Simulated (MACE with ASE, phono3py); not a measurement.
# Lattice thermal conductivity of rock-salt KCl: extrapolation from 200–500 K to 800 K and 100 K

## Problem

Potassium chloride in the rock-salt structure serves as an infrared window material, and the heat flow in a window depends on its thermal conductivity κ. Tables often list κ at only a few temperatures, so a designer needs a rule for going beyond them.

Here κ was computed with phono3py in the relaxation-time approximation, with three-phonon and isotope scattering at fixed volume. The forces came from the machine-learned potential MACE-MPA-0, and the starting structure from the Crystallography Open Database. Besides the values in the table, the calculation gives 5.843 W/(m K) at 300 K. For an isotopically pure crystal it gives 9.280, 6.194 and 3.719 W/(m K) at 200, 300 and 500 K.

| quantity | symbol | value | unit | origin |
| --- | --- | --- | --- | --- |
| upper withheld temperature | T^* | 800 | K | setting of the series |
| lower withheld temperature | T_l | 100 | K | setting of the series |
| conductivity at 200 K | κ_1 | 8.529 | W/(m K) | computed [1] |
| conductivity at 500 K | κ_3 | 3.587 | W/(m K) | computed [1] |

[1] Computed: phono3py 4.10.0, machine-learned interatomic potential MACE-MPA-0 medium (trained on PBE and PBE+U energies and forces), no electrons; phono3py on the potential's forces.

1. Fit a straight line in T to the thermal resistivity W = 1/κ at 200, 300 and 500 K.
2. Decide from the pure crystal what produces the intercept of that line.
3. Predict κ at 800 K and at 100 K from the line, and again from a power law through the 200 K and 500 K values.
4. Compare the four predictions with the full calculation at the two withheld temperatures, and explain the misses.

## Solution

### Why the resistivity is nearly a straight line

In the relaxation-time picture each phonon mode contributes its heat capacity C per volume, its velocity v and its lifetime τ:

κ = (1/3) Σ C v² τ

Above the Debye temperature C is constant. The three-phonon rate follows the occupation of the partner modes,

n + ½ ≈ k_BT/ħω + ħω/(12k_BT),

whose first term dominates when T is high. The rate is then proportional to T, and κ to 1/T.

Isotopes add a rate independent of T. If the total rate is written 1/τ = AT + B, with the same A and B for all modes as an approximation, then W is proportional to AT + B:

W = a + bT

Further effects appear on cooling. The fall of C and the second term of n + ½ raise W above proportionality to T, while the freezing-out of the partners needed for umklapp processes lowers it. Over a limited range, a and b absorb these effects too.

### The fitted line

With κ in W/(m K), W = 1000/κ is in units of 10⁻³ m K/W. The columns u and w are T and W less their means.

Fitted rows, W = 1000/κ; u = T less its mean, w = W less its mean; the sums of the last two columns are S_xx and S_xy (computed: phono3py 4.10.0, machine-learned interatomic potential MACE-MPA-0 medium (trained on PBE and PBE+U energies and forces), no electrons; phono3py on the potential's forces):

| κ (W/(m K)) | T (K) | W (10⁻³ m K/W) | u | w | u² | u·w |
| --- | --- | --- | --- | --- | --- | --- |
| 8.529 | 200 | 117.25 | −133.3 | −71.807 | 17769 | 9572 |
| 5.843 | 300 | 171.14 | −33.3 | −17.917 | 1109 | 597 |
| 3.587 | 500 | 278.78 | 166.7 | 89.723 | 27789 | 14957 |
| sum | 1000 | 567.17 |  |  | 46667 | 25126 |
| mean | 333.3 | 189.057 |  |  |  |  |

The least-squares slope is

b = S_xy/S_xx = 25126/46667 = 0.5384 ×10⁻³ m K/W per K,

and the line passes through the point of means, so

a = 189.057 − 0.5384 × 333.3 = 9.608 ×10⁻³ m K/W.

Residuals of the line, W less (intercept + slope × T) (arithmetic):

| T | W | line | residual |
| --- | --- | --- | --- |
| 200 | 117.25 | 117.288 | −0.038 |
| 300 | 171.14 | 171.128 | 0.012 |
| 500 | 278.78 | 278.808 | −0.028 |

The scatter s is the root of the sum of squared residuals divided by n − 2 = 1:

s = √(0.038² + 0.012² + 0.028²) = 0.049 ×10⁻³ m K/W

This has no physical content. Half a unit in the last digit of κ at 500 K already moves W by about 0.04 in the same units, and rounding the mean temperature shifts all residuals by about 0.02.

### What the intercept is made of

The resistivity added by isotopes is the difference between 1000/κ of the natural and of the pure crystal.

Resistivity added by isotopes: 1000/κ with natural isotopes less that of the isotopically pure crystal (computed: phono3py 4.10.0, machine-learned interatomic potential MACE-MPA-0 medium (trained on PBE and PBE+U energies and forces), no electrons; phono3py on the potential's forces):

| T (K) | κ pure (W/(m K)) | ΔW (10⁻³ m K/W) |
| --- | --- | --- |
| 200 | 9.280 | 9.49 |
| 300 | 6.194 | 9.70 |
| 500 | 3.719 | 9.90 |

At all three temperatures it lies within 0.3 ×10⁻³ m K/W of the intercept a. Isotope scattering therefore accounts for essentially the whole intercept.

The pure crystal confirms this. Its conductivity falls between 200 and 500 K by the factor 9.280/3.719 ≈ 2.5, very nearly the ratio 500/200 of a strict 1/T law. The effects that raise and lower the three-phonon resistivity on cooling are thus either small or nearly balanced in this range.

### The exponent of the power law

The engineer's form, with a reference temperature T_r, is

κ = κ(T_r) (T/T_r)^(−m).

Through the end points of the fitted range,

m = ln(8.529/3.587)/ln(500/200) = ln(2.378)/ln(2.5) = 0.945.

The line explains this value. Its local exponent is

d ln W/d ln T = bT/(a + bT) = 1 − a/W.

At 300 K the intercept's share of the resistivity is

a/W = 9.608/(9.608 + 0.5384 × 300) = 0.056,

which gives a local exponent of about 0.94, close to the fitted m. The exponent is below one because of the isotopes, and it varies with temperature, which a fixed power ignores.

### Going up to 800 K

The line gives

κ = 1000/(9.608 + 0.5384 × 800) = 2.271 W/(m K).

The power law, started from the nearest fitted point, gives

κ = 3.587 × (800/500)^(−0.945) = 2.301 W/(m K).

### Going down to 100 K

The line gives

κ = 1000/(9.608 + 0.5384 × 100) = 15.76 W/(m K),

and the power law

κ = 8.529 × (100/200)^(−0.945) = 16.42 W/(m K).

### Weighing the predictions

The reference is the same kind of calculation carried out at the withheld temperatures, not a measurement.

| quantity | model | reference value | unit | model less reference |
| --- | --- | --- | --- | --- |
| κ at 800 K, linear resistivity | 2.271 | 2.272 (a) | W/(m K) | −0.0010 (−0.0 %) |
| κ at 800 K, power law | 2.301 | 2.272 (a) | W/(m K) | +0.029 (+1.3 %) |
| κ at 100 K, linear resistivity | 15.76 | 15.84 (a) | W/(m K) | −0.080 (−0.5 %) |
| κ at 100 K, power law | 16.42 | 15.84 (a) | W/(m K) | +0.58 (+3.7 %) |

(a) Full calculation of the withheld temperature, by phono3py 4.10.0, machine-learned interatomic potential MACE-MPA-0 medium (trained on PBE and PBE+U energies and forces), no electrons; phono3py on the potential's forces.

At 800 K the line agrees with the full calculation within rounding. This was to be expected: at high temperature a three-phonon calculation at fixed volume, with weak isotope scattering, has little other than a term in T and a constant to offer.

The power law is too high at both ends, and the line shows why. Between 500 and 800 K the local exponent is about 0.97, so the fixed exponent is too small by nearly 0.03. Multiplied by ln(1.6), about 0.47, this gives a little over 1 %, the size of the miss. Between 200 and 100 K the local exponent averages about 0.89, so the fixed one is too large by nearly 0.06. Multiplied by ln 2, this gives about 4 %, again close to the miss.

At 100 K the line is slightly low in κ. Its resistivity is too high by about 0.3 ×10⁻³ m K/W, well above the rounding. The main cause is already visible in the isotope table: the added resistivity shrinks on cooling, and faster between 300 and 200 K than between 500 and 300 K. It can be argued that heat then shifts to modes that isotopes scatter weakly. The full calculation for the pure crystal at 100 K shows that the added resistivity keeps shrinking down to there and that this makes up most of the miss, while the three-phonon resistivity stays nearly proportional to T. Much further down, the heat capacity falls steeply and the umklapp rate almost exponentially, and both rules fail.

For extending this calculation to the two withheld temperatures, the line is the better rule in both directions. How well it serves a real crystal is a separate matter. Machine-learned potentials of this kind tend to be too soft, so the size of κ itself is not tested here. An error by a common factor would pass unchanged into every prediction and leave the percentage misses as they are. The omitted four-phonon scattering and thermal expansion are more serious for the extrapolation, because they steepen the fall of κ at high temperature. For a real window at 800 K, both predictions are therefore likely to decline too slowly from their 500 K value.

Wall times in the study that this comes from, which may hold more runs than are used here (MACE-MPA-0, KCl), all on 2 threads of Intel Xeon 6975P-C (Granite Rapids), shared host:

| program | run | atoms | supercell | third-order supercell | dense mesh | runs | wall time |
| --- | --- | --- | --- | --- | --- | --- | --- |
| MACE with ASE | relax cell and atoms | 2 | – | – | – | 1 | 8.2 s |
| MACE with ASE | second- and third-order force constants | 2 in the unit cell | 4×4×4 | 3×3×3 | – | 1 | 87 s |
| phono3py | three-phonon scattering from given force constants | 2 in the unit cell | 4×4×4 | 3×3×3 | 15×15×15 | 2 | 19 to 29 s each |
